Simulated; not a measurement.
**Charge state 0 of V_Be (site 1) in Be3N2 (P6_3/mmc)**

Aim: the structure, spin and electronic states of V_Be (site 1) in Be3N2 (P6_3/mmc) with charge 0. The model is a cell of 120 host atoms with 1 Be taken out.

Calculated with an electronic-structure code; plane-wave PAW DFT, PBEsol and r2SCAN; relaxation and single points of a defect supercell.

This is a report of a sequence of runs, with most program output left out.

## (1) The structure

The cell holds 119 atoms: 71 Be and 48 N. Its edges and angles: a = 9.829 Å, b = 9.829 Å, c = 9.710 Å, α = 90.0°, β = 90.0°, γ = 120.0°. It derives from Be3N2 (space group P6_3/mmc). Nearest the centre at fractional (0.500, 0.667, 0.578): N117 at 1.67 Å, N111 at 1.81 Å, N54 at 1.81 Å, N112 at 1.81 Å, Be100 at 2.23 Å, Be42 at 2.23 Å, Be99 at 2.23 Å, Be105 at 2.34 Å.

The host's dielectric constants go in as inputs: (4.54, 4.54, 5.47) for the electrons alone, (11.71, 11.71, 32.82) with the ions, from a response run on this crystal (DFPT, PBEsol) at that run's own cell.

The cell's shortest repeat is 9.7 Å.

## (2) Geometry, PBEsol

Random displacements of about 0.05 Å break the site symmetry at the start, so that the relaxation can reach a distorted minimum if there is one. Forces are taken at one point at (¼, ¼, ¼).

A first try with fixed occupations did not converge (60 cycles in all, 49 s). This run has a Fermi–Dirac width of 0.01 eV.

File q0.relax_smeared/input.yaml:

```yaml
crystal:
  lattice:
    - [4.25594168, 2.45716908, 0.0]
    - [-4.25594168, 2.45716908, 0.0]
    - [0.0, 0.0, 9.71005664]
  atoms:
    - { symbol: Be, position: [0.0, 0.66666667, 0.07824696] }
    - { symbol: Be, position: [0.33333333, 0.33333333, 0.07824696] }
    - { symbol: Be, position: [0.66666667, 0.0, 0.07824696] }
    - { symbol: Be, position: [0.0, 0.33333333, 0.57824696] }
    - { symbol: Be, position: [0.33333333, 0.0, 0.57824696] }
    - { symbol: Be, position: [0.66666667, 0.66666667, 0.57824696] }
    - { symbol: Be, position: [0.0, 0.33333333, 0.92175304] }
    - { symbol: Be, position: [0.33333333, 0.0, 0.92175304] }
    - { symbol: Be, position: [0.66666667, 0.66666667, 0.92175304] }
    - { symbol: Be, position: [0.0, 0.66666667, 0.42175304] }
    - { symbol: Be, position: [0.33333333, 0.33333333, 0.42175304] }
    - { symbol: Be, position: [0.66666667, 0.0, 0.42175304] }
    - { symbol: Be, position: [0.0, 0.0, 0.25] }
    - { symbol: Be, position: [0.33333333, 0.66666667, 0.25] }
    - { symbol: Be, position: [0.66666667, 0.33333333, 0.25] }
    - { symbol: Be, position: [0.0, 0.0, 0.75] }
    - { symbol: Be, position: [0.33333333, 0.66666667, 0.75] }
    - { symbol: Be, position: [0.66666667, 0.33333333, 0.75] }
    - { symbol: "N", position: [0.0, 0.0, 0.0] }
    - { symbol: "N", position: [0.33333333, 0.66666667, 0.0] }
    - { symbol: "N", position: [0.66666667, 0.33333333, 0.0] }
    - { symbol: "N", position: [0.0, 0.0, 0.5] }
    - { symbol: "N", position: [0.33333333, 0.66666667, 0.5] }
    - { symbol: "N", position: [0.66666667, 0.33333333, 0.5] }
    - { symbol: "N", position: [0.0, 0.66666667, 0.25] }
    - { symbol: "N", position: [0.33333333, 0.33333333, 0.25] }
    - { symbol: "N", position: [0.66666667, 0.0, 0.25] }
    - { symbol: "N", position: [0.0, 0.33333333, 0.75] }
    - { symbol: "N", position: [0.33333333, 0.0, 0.75] }
    - { symbol: "N", position: [0.66666667, 0.66666667, 0.75] }
  supercell: [2, 2, 1]
  defects: [{ vacancy: 93 }]
basis:
  ecutwfc: 420
  xc_grid: 2
hamiltonian:
  xc: pbesol
kpoints:
  mp_grid: { grid: [1, 1, 1], shift: [0.25, 0.25, 0.25] }
scf:
  occupations: { method: fermi_dirac, width: 0.01 }
  max_iter: 60
output:
  forces: true
  charged_corrections:
    epsilon: [4.54, 4.54, 5.47]
    static_epsilon: [11.71, 11.71, 32.82]
relax:
  f_tol: 0.02
  max_steps: 80
  random_displacement: { amplitude: 0.05, seed: 6052 }
checkpoint:
  write: "../q0.relax_smeared.run"
  compress: false
  write_wavefunctions: true
  write_every: 100000
```

The run is started by

```console
$ dft run input.yaml --threads 4 --pin off --max-ram 7536MiB --backend cpu --events-out ev --progress --plain --runs-dir out
```

It took 2.9 min on 4 threads of Arm Neoverse V1, shared host; peak memory 1.7 GiB; 11 min of CPU time.

Step by step:

```tsv
step	energy less that of the first step (eV)	largest force component (eV/Å)
1	0.0000	2.3445
2	-2.7286	1.2447
3	-4.1091	1.0304
4	-4.3092	0.3726
5	-4.3821	0.3485
6	-4.3997	0.3734
7	-4.3946	0.5226
8	-4.4142	0.1987
9	-4.4207	0.1482
10	-4.4218	0.0180
11	-4.4218	0.0180
```

Relaxation step 7 was tried and not accepted.

The atoms that moved most (Å, from the sites as typed, ahead of the random displacement, the mean shift of all atoms taken out):

```tsv
atom	dx	dy	dz	length
Be105	-0.101	0.005	-0.413	0.425
Be48	0.102	0.004	-0.411	0.424
Be106	0.001	-0.092	-0.384	0.395
Be14	0.000	0.026	0.233	0.234
Be104	-0.023	-0.006	0.233	0.234
Be73	0.023	-0.006	0.231	0.232
Be100	-0.143	-0.084	0.113	0.200
Be99	0.142	-0.083	0.113	0.200
```

The largest force component ends at 0.0180 eV/Å, within the tolerance of 0.02 eV/Å. The energy fell by 4.42 eV, counted from the randomly displaced start.

Neighbours of the ideal centre at the end:

```tsv
atom	distance (Å)
N117	1.775
N54	1.865
N111	1.870
N112	1.879
Be48	1.991
Be105	1.995
Be106	2.009
Be99	2.035
Be100	2.039
Be42	2.060
```

## (3) Levels and charges at this geometry

The relaxed structure is kept and the sampling changed to a 2×2×2 shifted mesh. This run also reports how far each state near the gap is spread.

The sampling is now a 2×2×2 shifted mesh.

File q0.point/input.yaml:

```yaml
crystal:
  checkpoint: "../q0.relax_smeared.run"
  host: checkpoint
basis:
  ecutwfc: 420
  xc_grid: 2
hamiltonian:
  xc: pbesol
kpoints:
  mp_grid: { grid: [2, 2, 2], shift: [0.5, 0.5, 0.5] }
scf:
  occupations: { method: fermi_dirac, width: 0.01 }
  max_iter: 60
output:
  forces: true
  eigenvalues: true
  charged_corrections:
    epsilon: [4.54, 4.54, 5.47]
    static_epsilon: [11.71, 11.71, 32.82]
    defect_position: [0.5, 0.666667, 0.578247]
  eigenstates: { localisation: true }
  populations: true
  band_densities: [{ bands: [v1, v1] }, { bands: [c1, c1] }]
  write_density: true
  write_potential: true
  volumetric_format: npy
checkpoint:
  read: "../q0.relax_smeared.run"
  write: "../q0.point.run"
  compress: false
  write_wavefunctions: false
  write_every: 100000
```

It took 2.3 min on 4 threads; peak memory 4.6 GiB; 8.9 min of CPU time.

Under PBEsol at a 2×2×2 shifted mesh the largest force component on this structure is 0.40 eV/Å, so it isn't at rest in these settings.

From eigenstates.tsv, first k-point; energies on the run's zero. The participation number counts the atoms that a state is spread over, of 119; bands count from 0.

```tsv
spin	band	energy (eV)	occupation	participation	largest share on	share
both	185	7.092	2.00	62.2	N50	0.03
both	186	7.166	2.00	51.9	N117	0.07
both	187	7.261	2.00	59.6	N114	0.03
both	188	7.363	2.00	33.6	N117	0.12
both	189	7.381	2.00	40.0	N117	0.09
both	190	7.410	2.00	28.3	N117	0.15
both	191	7.735	0.30	27.0	N117	0.14
both	192	12.181	0.00	100.9	Be100	0.02
both	193	12.265	0.00	84.7	Be46	0.03
both	194	12.280	0.00	75.4	Be13	0.03
both	195	12.810	0.00	88.3	Be17	0.03
```

Valence electrons by atom (Löwdin), nearest atoms first, with the excess over far atoms of the same element, which can also hold differences between inequivalent host sites (the log counts sites from 0):

```tsv
atom	distance from the centre (Å)	electrons	excess
N117	1.77	6.707	-0.106
N54	1.86	6.781	-0.033
N111	1.87	6.781	-0.033
N112	1.88	6.784	-0.030
Be48	1.99	0.510	-0.009
Be105	2.00	0.511	-0.009
Be106	2.01	0.508	-0.012
Be99	2.03	0.522	0.002
```

Electrostatic potential energy in the ac plane at fractional y = 0.667, through the centre, with atoms of Be and N within 0.45 Å of it. With pseudopotentials it is smooth inside the atoms' cores, unlike the true potential.

Ten even steps from '0' (-47 eV) to '9' (12 eV), each cell a mean:
```
4689999841377435899997202775
0379999998886203799999867862
3589999999997436899999999974
7899999999999878999999888988
3699999998998325999998535885
0289999975576002899997303750
0489999851267425999998535862
6899999852369989999999888987
5789999987789999999999999986
1489999988999999999999999862
2589999842599999999999756863
6788888600289999987888201687
9986447731489999742477301699
9984115888899999730378767999
9986346999999999854689999999
9998778998999999987899767899
9997347865689999963377424799
9984004741379999830047313799
9995116742479999961268656899
9998778876789999987789989999
9997557999999999975579999999
9985125898999999851158999999
9985226852489999862368646899
8888778710068888887787201798
```
Columns run along a (9.8 Å; values clipped at the 3rd and 97th percentile), rows up along c (9.7 Å). Atoms in or near the plane, at fractional coordinates: Be at (0.17, 0.08), Be at (0.00, 0.58), Be at (0.00, 0.92), Be at (0.17, 0.42), Be at (0.33, 0.25), Be at (0.34, 0.71), N at (0.33, 0.01), N at (0.32, 0.51), N at (0.17, 0.25), N at (0.00, 0.75), Be at (0.67, 0.08), Be at (0.50, 0.93), Be at (0.65, 0.43), Be at (0.83, 0.27) and more.

Valence density in the ac plane at fractional y = 0.667, through the centre, with atoms of Be and N within 0.45 Å of it. It is the smooth field of the valence electrons, not physical close to the nuclei.

Ten even steps from '_' (0.1 e/Å³) to '@' (3.6 e/Å³), each cell a mean:
```
______________::++##**::..________________::**@@##--..__
________________..::....__________________..::--::..____
________________________________________________________
....____________________..::::..____________________....
**--..__________________::**##==..________________..::++
@@**::________________..==%%@@##::________________..==%%
%%++..________________..::**##==..________________..--##
--::____________________....::..____________________..::
..____________________________________________________..
________________..::..________________________....______
______________::++**==..__________________..--==--::____
____________..--%%@@##::__________________::**@@%%--..__
____________..--**##++::__________________::**@@##--..__
______________..::::..____________________..::==--..____
______________________________________________..________
______........____________________..::::..______________
____..--**++--..________________..--****--..____________
____..++@@@@++::________________..++@@@@++::____________
____..==%%##==..________________..==####--..____________
______..----..____________________..::::..______________
________....____________________________________________
________________......________________________..________
______________::==##++::__________________..--==--..____
____________..--##@@%%--..______________..--##@@##--..__
```
Columns run along a (9.8 Å), rows up along c (9.7 Å). Atoms in or near the plane, at fractional coordinates: Be at (0.17, 0.08), Be at (0.00, 0.58), Be at (0.00, 0.92), Be at (0.17, 0.42), Be at (0.33, 0.25), Be at (0.34, 0.71), N at (0.33, 0.01), N at (0.32, 0.51), N at (0.17, 0.25), N at (0.00, 0.75), Be at (0.67, 0.08), Be at (0.50, 0.93), Be at (0.65, 0.43), Be at (0.83, 0.27) and more.

## (4) Single point, r2SCAN

r2SCAN on the same structure is run to see how far the result rests on the functional, though not on the errors that semilocal functionals share; the sampling changes too, to one point at (¼, ¼, ¼), so differences hold both changes.

The sampling is now one point at (¼, ¼, ¼).

File q0.r2scan/input.yaml:

```yaml
crystal:
  checkpoint: "../q0.relax_smeared.run"
  host: checkpoint
basis:
  ecutwfc: 500
  xc_grid: 2
hamiltonian:
  xc: r2scan
kpoints:
  mp_grid: { grid: [1, 1, 1], shift: [0.25, 0.25, 0.25] }
scf:
  occupations: { method: fermi_dirac, width: 0.01 }
  max_iter: 60
output:
  forces: true
  eigenvalues: true
  charged_corrections:
    epsilon: [4.54, 4.54, 5.47]
    static_epsilon: [11.71, 11.71, 32.82]
    defect_position: [0.5, 0.666667, 0.578247]
checkpoint:
  write: "../q0.r2scan.run"
  compress: false
  write_wavefunctions: false
  write_every: 100000
```

The job ended after 35 s (4 threads; peak memory 2.1 GiB; 2.3 min of CPU time).

Under r2SCAN at one point at (¼, ¼, ¼) the largest force component on this structure is 0.06 eV/Å. Filled and empty levels lie 0.32 eV apart, against 0.29 eV under PBEsol at the same k-points.

From the caveats of place-levels on the PBEsol run of this state at a 2×2×2 shifted mesh, each cut to its opening words:

- charge 0: its sublattices stand up to 0.0265 Å off the host's, which by the two runs' forces adds about +0.02 eV to its energy against the host's, and moves the band [...]
- charge 0: its displacements don't fall off away from the defect: farther atoms stand 0.035 Å off the host's places

## (5) Summary of results

* charge: 0
* total moment: none, the run has no spin polarisation
* energy gained in the first finished relaxation of this state as set up: 4.42 eV, from the randomly displaced start
* largest displacement from the ideal sites (PBEsol): 0.43 Å
* atoms nearest to the centre (PBEsol): N 1.77, N 1.86, N 1.87, N 1.88, Be 1.99, Be 2.00, Be 2.01, Be 2.03, Be 2.04 Å
* states at the filling edge: filled in part

In words: At charge 0 the cell relaxes by 4.42 eV from its start (a figure that depends in part on that start) in its first finished relaxation; after the last one (PBEsol) atoms stand up to 0.43 Å from the ideal sites. place-levels (PBEsol) holds charge 0 at 0 μB (lowest) and 2 μB (0.03 eV over the lowest), and puts (+1/0) at -0.01 eV (with band filling) (no change of the lowest state) and (0/−1) at -0.01 eV (no change of the lowest state) above the valence top, with a gap of 3.25 eV. The energy fell by 4.422 eV from the randomly displaced start; against the sites as typed, Be105 ends farthest off, by 0.43 Å, once the mean shift is taken out. Under PBEsol at a 2×2×2 shifted mesh the largest force component on this structure is 0.40 eV/Å, so it isn't at rest in these settings. Under PBEsol at a 2×2×2 shifted mesh, some levels at the filling edge are filled in part, under a smearing of 0.01 eV. Fixed occupations did not converge here, and a width of 0.01 eV did. Limits: PBEsol makes the gap too small and tends to spread out bound carriers; force components of up to 0.40 eV/Å remain in a run at the final settings.

[Logs are printed without paths, hosts, clocks, repeated set-up lines and the standing remarks that a program may print on its own settings, such as how far it seeks lower states.]

[Hosts, paths, dates, database ids (printed as entryN), source tags and the programs' standing remarks are cut or masked in the printed files.]

[A defect's name tells the site on which it was built; relaxed atoms can leave that site.]

[For some hosts the program warned that the k-mesh of the response run may be too coarse for force constants and the static dielectric constant; such warnings are not shown here.]
